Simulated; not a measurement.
# Bands by layer and vacuum level of monolayer CoS, part 3 of 4

How far below the vacuum do the levels of monolayer CoS lie, and where along the normal do they sit?

DFT, PBEsol, plane-wave PAW, default files, scalar-relativistic (the session's first sound run).

So far, work function, upper face (eV): step 3 (relaxing the atoms) 4.62; step 4 (bands by layer) 4.61.

## 5. With LDA

This step: DFT, LDA, plane-wave PAW, default files, scalar-relativistic.

The run is repeated with LDA on the same cell, to see how much the levels hang on the functional.

input.yaml reads:

```yaml
crystal:
  lattice:
    - [3.62337525, 0.0, 0.0]
    - [0.0, 3.62337525, 0.0]
    - [0.0, 0.0, 17.355104946]
  atoms:
    - { symbol: S, position: [0.0, 0.5, 0.5677771775] }
    - { symbol: Co, position: [0.5, 0.5, 0.5], spin: 2.0 }
    - { symbol: Co, position: [0.0, 0.0, 0.5], spin: 2.0 }
    - { symbol: S, position: [0.5, 0.0, 0.4322228225] }
magnetization:
  spin_polarized: true
kpoints:
  mp_grid: { grid: [10, 10, 1] }
scf:
  occupations: { method: fermi_dirac, width: 0.05 }
  n_extra_bands: 8
hamiltonian:
  xc: lda
  pseudopotentials: { kind: paw }
output:
  forces: true
  write_potential: true
  volumetric_format: []
  eigenstates:
    kpoints:
      - [0.5, 0.5, 0.0]
      - [0.475, 0.475, 0.0]
      - [0.45, 0.45, 0.0]
      - [0.425, 0.425, 0.0]
      - [0.4, 0.4, 0.0]
      - [0.375, 0.375, 0.0]
      # [... 40 more points ...]
      - [0.5, 0.42857143, 0.0]
      - [0.5, 0.46428571, 0.0]
    e_range: [-8.0, 4.0]
    unfold:
      supercell_matrix: [[1, 0, 0], [0, 1, 0], [0, 0, 1]]
      layers:
        axis: 3
        edges: [0.201743, 0.403413, 0.465428, 0.534572, 0.596586, 0.798256]
```

The run is started by

```
dft run input.yaml --threads 2 --pin off --max-ram 6144MiB --backend cpu --events-out ev --progress --plain --runs-dir out
```

Numbers of over 12 decimals in the logs are rounded to 6 here.

Log:

```text
[...]
Crystal: 4 atoms, lattice volume = 227.853 Å³
Basis set: ecut = 420 eV, 4419 PW (Γ)
Bands: 31, of which v1, the nominal top of the filled ones, is band 23 counted from 1 (22 counted from 0)
Symmetry: 16 space group operations
[...]
k-points: 21 of 100
[...]
Starting moments: Σ|m| = 4 μB on 2 of 4 sites
[...]
SCF iter   1: F=—  HF=-11863.559709 eV  |F-HF|=—  |Δ(HF+E_count)|=         —  Δρ=6.53e-2 (↑6.53e-2 ↓4.86e-2)  dr2=1.73e0  dr2_m=6.51e0  M=1.174 μB ∫|m|=1.272 μB  β_m=0.30  ethr=3.10e-3  ⟨swp⟩=10.5  Hψ=7787  notcnv=0  defer=9
[...]
SCF iter  11: F=-11866.424192 eV  HF=-11866.424192 eV  |F-HF|=1.09e-11  |Δ(HF+E_count)|=  4.33e-10  Δρ=4.23e-8 (↑3.57e-8 ↓4.23e-8)  dr2=3.97e-12  dr2_m=3.79e-13  M=0.985 μB ∫|m|=1.009 μB  ethr=1.00e-12  ⟨swp⟩=6.5  Hψ=6837  notcnv=0
SCF 1 converged in 11 iterations: F = -11866.424192 eV  dr2 = 3.97e-12
[...]
SCF converged after 11 iterations
Magnetization: 0.9852 μB (23.4926 up, 22.5074 down)
Absolute magnetization: 1.0088 μB (∫|ρ↑−ρ↓|, with the PAW one-centre terms)
[...]
Per-site moments (μB) at R_I (Å): [(0.022745, 0.891024), (0.447000, 0.891024), (0.447000, 0.891024), (0.022745, 0.891024)]
Free energy (F): -11866.424192 eV
[...]
Internal energy: -11866.401902 eV  (E = F + TS)
E sigma→0 (E₀):  -11866.413047 eV
Entropy (-TS):   -0.022290 eV (-5.573 meV/atom)
Fermi energy:    -0.595371 eV
[...]
--- Forces (eV/Å), atoms counted from 1 ---
  atom   1  S      0.00000000     0.00000000    -0.42943044
  atom   2  Co     0.00000000     0.00000000    -0.00000000
  atom   3  Co    -0.00000000     0.00000000     0.00000000
  atom   4  S      0.00000000     0.00000000     0.42943044
  max |Σ_I F_I| component: 5.55e-17 eV/Å
--- Band table (eV; the first three rows and the last of 42) ---
  k-point 0 ↑: bands = [... 19 lower, -1.7426, -1.4915, -1.4915, -1.3048, 0.0553, 0.9346, 0.9346, 2.5703, ... 4 higher]
  k-point 1 ↑: bands = [... 19 lower, -1.7810, -1.7193, -1.7053, -1.0885, 0.0831, 0.6869, 0.9093, 2.8464, ... 4 higher]
  k-point 2 ↑: bands = [... 19 lower, -2.0543, -2.0517, -1.9024, -0.7894, 0.0985, 0.2806, 0.8293, 3.4221, ... 4 higher]
  k-point 20 ↓: bands = [... 19 lower, -3.0496, -1.8655, -1.8655, -1.8205, -1.8205, -0.3703, -0.3703, 4.7982, ... 4 higher]
```

Wall time 32 s (2 threads of Arm Neoverse V1, shared host); peak memory 0.6 GiB; 62 s of CPU time.

Numbers from this step:

```yaml
free_energy: -11866.4242 eV
energy_at_zero_smearing: -11866.4130 eV
smearing_term_ts: 0.02229 eV
fermi_energy: -0.5954 eV
magnetization: 0.9852 μB
absolute_magnetization: 1.009 μB
site_moments: 0.02274, 0.4470, 0.4470, 0.02274 μB
work_function_upper_face: 4.803 eV
work_function_lower_face: 4.803 eV
```

A(k,E), total, spin up over k along the path and E. Zero: Fermi level.

Ten even steps from '0' (0.0 eV⁻¹) to '9' (6.2 eV⁻¹), each cell a mean:
```
000000000021012000000000000000
000000000001210000000000000000
000000000000000000000000000000
000000000000000000000000000000
000000000245454322200000000000
000000136422223443235541000000
000023541101110013675566530000
444457322110001221000003545544
112530000125652000000000044111
354100013787678741000000001453
865456799643334688655544345567
113466531000000024676566766311
986531000000000000015655433699
122222100000000001220001233221
553000122211011221000000001455
002541001124442100000011454200
555568643443334555777777655555
000001489655555565433322100000
000001222455555543210000000000
000123221000000001345554410000
444421000000000000000000134544
000000000000000000000000000000
```
Columns: k along the path (Å⁻¹) from 0 to 2.96; rows upwards: E (eV) from -7.7 to 3.7.

Peaks of A(k,E) at the labelled points: for each region the eleven nearest the zero at most, each over 6 % of that point's highest, and the highest may be left out; weight and spread sum the levels within three half widths or 0.3 eV, so near peaks share levels. Peaks of the spectral function, the first 40 of 97 rows:

```csv
point,weight on,E (eV),A (1/eV),weight near the peak,rms spread of levels (eV)
M,total,-4.86,11.15,4,0.055
M,total,-4.78,11.2,4,0.055
M,total,-3.72,15.32,4,0.019
M,total,-2.88,16.2,6,0.121
M,total,-2.62,11.18,8,0.179
M,total,-2.46,10.37,4,0.083
M,total,-1.64,10.8,4,0.073
M,total,-1.5,11.5,8,0.172
M,total,-1.24,15.85,6,0.121
M,total,-0.34,8.297,2,0
M,total,0.22,8.205,2,0
M,top,-7.1,0.309,0.118,0.062
M,top,-7,0.315,0.118,0.062
M,top,-4.84,0.538,0.192,0.055
M,top,-4.78,0.552,0.192,0.055
M,top,-3.72,2.598,0.691,0.019
M,top,-2.88,0.481,0.183,0.127
M,top,-2.62,0.371,0.224,0.171
M,top,-1.5,0.348,0.157,0.139
M,top,-1.22,0.332,0.156,0.138
M,middle,-4.86,3.691,1.291,0.055
M,middle,-4.78,3.593,1.291,0.055
M,middle,-3.72,5.506,1.413,0.019
M,middle,-2.88,11.36,4.174,0.12
M,middle,-2.62,7.672,5.64,0.181
M,middle,-2.46,7.48,2.818,0.083
M,middle,-1.64,8.887,3.109,0.072
M,middle,-1.5,8.43,6.259,0.174
M,middle,-1.26,12.5,4.534,0.117
M,middle,-0.34,7.277,1.762,0
M,middle,0.22,7.218,1.764,0
Γ,total,-1.76,4.695,1,0
Γ,total,-1.4,8.807,3,0.122
Γ,total,-1.04,8.74,5,0.114
Γ,total,-0.88,13.39,6,0.141
Γ,total,-0.72,8.764,6,0.142
Γ,total,-0.58,10,4,0.115
Γ,total,0,4.516,1,0
Γ,total,0.66,5.231,2,0.073
Γ,total,0.78,5.201,2,0.073
```

From the Fermi level. Planar mean, electrostatic potential against z:

```csv
z (Å),"planar mean, electrostatic potential (eV)"
0.0,4.80
0.5,4.80
1.0,4.80
1.5,4.80
2.0,4.80
2.5,4.80
3.0,4.80
3.5,4.80
4.0,4.80
4.5,4.80
5.0,4.79
5.5,4.75
6.0,4.51
6.5,3.33
7.0,-1.57
7.5,-5.21
8.0,-9.39
8.5,-16.7
9.0,-14.9
9.5,-7.54
10.0,-4.52
10.5,0.208
11.0,3.88
11.5,4.62
12.0,4.77
12.5,4.80
13.0,4.80
13.5,4.80
14.0,4.80
14.5,4.80
15.0,4.80
15.5,4.80
16.0,4.80
16.5,4.80
17.0,4.80
```

Levels are drawn here with a half width of 0.08 eV, so heights of A(k,E) don't compare between steps with other widths.

Side by side:

```csv
quantity,this run,base run,difference
"work function, upper face (eV)",4.8027,4.6149,0.188
"work function, lower face (eV)",4.8027,4.6149,0.188
```

The two runs differ clearly in the work function, upper face: 4.80 eV against 4.61 eV.

The cell carries a net spin moment of 0.99 μB and an absolute one of 1.01 μB.

## 6. Maps in the surface zone

This step: DFT, PBEsol, plane-wave PAW, default files, scalar-relativistic.

Analysers record intensity over the zone at fixed energy, so the same weights are taken on a square grid of wave vectors.

input.yaml, the sections that differ from step 5:

```yaml
hamiltonian:
  xc: pbesol
  pseudopotentials: { kind: paw }
output:
  forces: true
  write_potential: true
  volumetric_format: []
  eigenstates:
    kpoints:
      - [0.3800711, 0.3800711, 0.0]
      - [0.4575622, 0.3800711, 0.0]
      - [-0.4649467, 0.3800711, 0.0]
      - [-0.3874556, 0.3800711, 0.0]
      - [-0.3099645, 0.3800711, 0.0]
      - [-0.2324734, 0.3800711, 0.0]
      # [... 37 more points ...]
      - [0.0, -0.0774911, 0.0]
      - [0.0, 0.0, 0.0]
    e_range: [-3.0, 1.5]
    unfold:
      supercell_matrix: [[1, 0, 0], [0, 1, 0], [0, 0, 1]]
      layers:
        axis: 3
        edges: [0.201743, 0.403413, 0.465428, 0.534572, 0.596586, 0.798256]
# crystal, magnetization, kpoints, scf: as in step 5
```

Log:

```text
[...]
Crystal: 4 atoms, lattice volume = 227.853 Å³
Basis set: ecut = 420 eV, 4419 PW (Γ), exchange–correlation on 50×50×240 points (8 copies of the dense FFT grid, shifted against one another)
Bands: 31, of which v1, the nominal top of the filled ones, is band 23 counted from 1 (22 counted from 0)
Symmetry: 16 space group operations
[...]
k-points: 21 of 100
[...]
Starting moments: Σ|m| = 4 μB on 2 of 4 sites
[...]
SCF iter   1: F=—  HF=-11954.832725 eV  |F-HF|=—  |Δ(HF+E_count)|=         —  Δρ=6.32e-2 (↑6.32e-2 ↓4.60e-2)  dr2=1.67e0  dr2_m=5.97e0  M=1.260 μB ∫|m|=1.390 μB  β_m=0.30  ethr=3.10e-3  ⟨swp⟩=10.5  Hψ=7771  notcnv=0  defer=8
[...]
SCF iter  10: F=-11957.606837 eV  HF=-11957.606837 eV  |F-HF|=4.95e-9  |Δ(HF+E_count)|=   1.70e-7  Δρ=2.88e-7 (↑2.63e-7 ↓2.88e-7)  dr2=2.83e-10  dr2_m=1.59e-11  M=1.041 μB ∫|m|=1.079 μB  ethr=4.71e-11  ⟨swp⟩=16.5  Hψ=10407  notcnv=0
SCF 1 converged in 10 iterations: F = -11957.606837 eV  dr2 = 2.83e-10
[...]
SCF converged after 10 iterations
Magnetization: 1.0408 μB (23.5204 up, 22.4796 down)
Absolute magnetization: 1.0788 μB (∫|ρ↑−ρ↓|, with the PAW one-centre terms)
[...]
Per-site moments (μB) at R_I (Å): [(0.023467, 0.891024), (0.478280, 0.891024), (0.478280, 0.891024), (0.023467, 0.891024)]
Free energy (F): -11957.606837 eV
[...]
Internal energy: -11957.587902 eV  (E = F + TS)
E sigma→0 (E₀):  -11957.597369 eV
Entropy (-TS):   -0.018935 eV (-4.734 meV/atom)
Fermi energy:    -0.407019 eV
[...]
--- Forces (eV/Å), atoms counted from 1 ---
  atom   1  S      0.00000000     0.00000000    -0.02518008
  atom   2  Co     0.00000000     0.00000000     0.00000000
  atom   3  Co     0.00000000     0.00000000     0.00000000
  atom   4  S      0.00000000     0.00000000     0.02518008
  max |Σ_I F_I| component: 0.00e0 eV/Å
--- Band table (eV; the first three rows and the last of 42) ---
  k-point 0 ↑: bands = [... 19 lower, -1.5676, -1.2977, -1.2977, -1.1885, 0.2536, 1.1183, 1.1183, 2.8331, ... 4 higher]
  k-point 1 ↑: bands = [... 19 lower, -1.6059, -1.5545, -1.5128, -0.9423, 0.2811, 0.8770, 1.0924, 3.0975, ... 4 higher]
  k-point 2 ↑: bands = [... 19 lower, -1.8937, -1.8636, -1.7263, -0.6367, 0.2931, 0.4754, 1.0105, 3.6550, ... 4 higher]
  k-point 20 ↓: bands = [... 19 lower, -2.8118, -1.6410, -1.6410, -1.6284, -1.6284, -0.1041, -0.1041, 5.0340, ... 4 higher]
```

Run time: 27 s. Hardware: 2 threads; peak memory 0.61 GiB.

This step gave:

| Item | Value |
| --- | --- |
| free energy | -11957.6068 eV |
| energy at zero smearing | -11957.5974 eV |
| smearing term TS | 0.01893 eV |
| Fermi energy | -0.4070 eV |
| magnetization | 1.041 μB |
| absolute magnetization | 1.079 μB |
| site moments | 0.02347, 0.4783, 0.4783, 0.02347 μB |
| work function, upper face | 4.615 eV |
| work function, lower face | 4.615 eV |

A(k, E = +0.00 eV), top over kx and ky. Zero: Fermi level; centre [0, 0, 0]; axes [1, 0, 0], [0, 1, 0].

Values in eV⁻¹, 12 rows by 16 columns, each cell a mean:
```
0.057 0.035 0.038 0.071 0.180 0.280 0.177 0.090 0.090 0.177 0.280 0.180 0.071 0.038 0.035 0.057
0.038 0.024 0.026 0.051 0.145 0.271 0.215 0.089 0.089 0.215 0.271 0.145 0.051 0.026 0.024 0.038
0.071 0.046 0.049 0.089 0.201 0.272 0.164 0.091 0.091 0.164 0.272 0.201 0.089 0.049 0.046 0.071
0.224 0.175 0.181 0.238 0.263 0.165 0.094 0.085 0.085 0.094 0.165 0.263 0.238 0.181 0.175 0.224
0.228 0.272 0.266 0.213 0.134 0.076 0.060 0.061 0.061 0.060 0.076 0.134 0.213 0.266 0.272 0.228
0.095 0.093 0.093 0.096 0.091 0.066 0.057 0.056 0.056 0.057 0.066 0.091 0.096 0.093 0.093 0.095
0.095 0.093 0.093 0.096 0.091 0.066 0.057 0.056 0.056 0.057 0.066 0.091 0.096 0.093 0.093 0.095
0.228 0.272 0.266 0.213 0.134 0.076 0.060 0.061 0.061 0.060 0.076 0.134 0.213 0.266 0.272 0.228
0.224 0.175 0.181 0.238 0.263 0.165 0.094 0.085 0.085 0.094 0.165 0.263 0.238 0.181 0.175 0.224
0.071 0.046 0.049 0.089 0.201 0.272 0.164 0.091 0.091 0.164 0.272 0.201 0.089 0.049 0.046 0.071
0.038 0.024 0.026 0.051 0.145 0.271 0.215 0.089 0.089 0.215 0.271 0.145 0.051 0.026 0.024 0.038
0.057 0.035 0.038 0.071 0.180 0.280 0.177 0.090 0.090 0.177 0.280 0.180 0.071 0.038 0.035 0.057
```
Columns: kx (Å⁻¹) from -1.07 to 1.07; rows upwards: ky (Å⁻¹) from -1.07 to 1.07.

A(k, E = -0.50 eV), top over kx and ky. Zero: Fermi level; centre [0, 0, 0]; axes [1, 0, 0], [0, 1, 0].

Values in eV⁻¹, 12 rows by 16 columns, each cell a mean:
```
0.159 0.071 0.083 0.172 0.220 0.114 0.048 0.034 0.034 0.048 0.114 0.220 0.172 0.083 0.071 0.159
0.079 0.042 0.047 0.111 0.222 0.148 0.048 0.032 0.032 0.048 0.148 0.222 0.111 0.047 0.042 0.079
0.176 0.099 0.109 0.181 0.201 0.103 0.048 0.035 0.035 0.048 0.103 0.201 0.181 0.109 0.099 0.176
0.197 0.215 0.213 0.176 0.094 0.058 0.050 0.044 0.044 0.050 0.058 0.094 0.176 0.213 0.215 0.197
0.071 0.089 0.087 0.069 0.055 0.055 0.063 0.069 0.069 0.063 0.055 0.055 0.069 0.087 0.089 0.071
0.035 0.033 0.033 0.036 0.043 0.058 0.081 0.096 0.096 0.081 0.058 0.043 0.036 0.033 0.033 0.035
0.035 0.033 0.033 0.036 0.043 0.058 0.081 0.096 0.096 0.081 0.058 0.043 0.036 0.033 0.033 0.035
0.071 0.089 0.087 0.069 0.055 0.055 0.063 0.069 0.069 0.063 0.055 0.055 0.069 0.087 0.089 0.071
0.197 0.215 0.213 0.176 0.094 0.058 0.050 0.044 0.044 0.050 0.058 0.094 0.176 0.213 0.215 0.197
0.176 0.099 0.109 0.181 0.201 0.103 0.048 0.035 0.035 0.048 0.103 0.201 0.181 0.109 0.099 0.176
0.079 0.042 0.047 0.111 0.222 0.148 0.048 0.032 0.032 0.048 0.148 0.222 0.111 0.047 0.042 0.079
0.159 0.071 0.083 0.172 0.220 0.114 0.048 0.034 0.034 0.048 0.114 0.220 0.172 0.083 0.071 0.159
```
Columns: kx (Å⁻¹) from -1.07 to 1.07; rows upwards: ky (Å⁻¹) from -1.07 to 1.07.

Levels are drawn here with a half width of 0.2 eV, so heights of A(k,E) don't compare between steps with other widths.

In the map at +0.00 eV the intensity peaks 1.15 Å⁻¹ from the map's centre (the map runs past the first zone), and 50 % of the points pass 30 % of that peak; the grid step of 0.13 Å⁻¹ is coarse against sharp contours.

[end of part 3 of 4]

[Logs are printed without paths, hosts, clocks, repeated set-up lines and the standing remarks that a program may print on its own settings, such as how far it seeks lower states.]

[Hosts, paths, dates, database ids (printed as entryN), source tags and the programs' standing remarks are cut or masked in the printed files.]

[Maps of the electrostatic potential energy from the program leave out the sawtooth potential of an applied field or a dipole correction, so their vacuum need not be flat; work functions include it.]
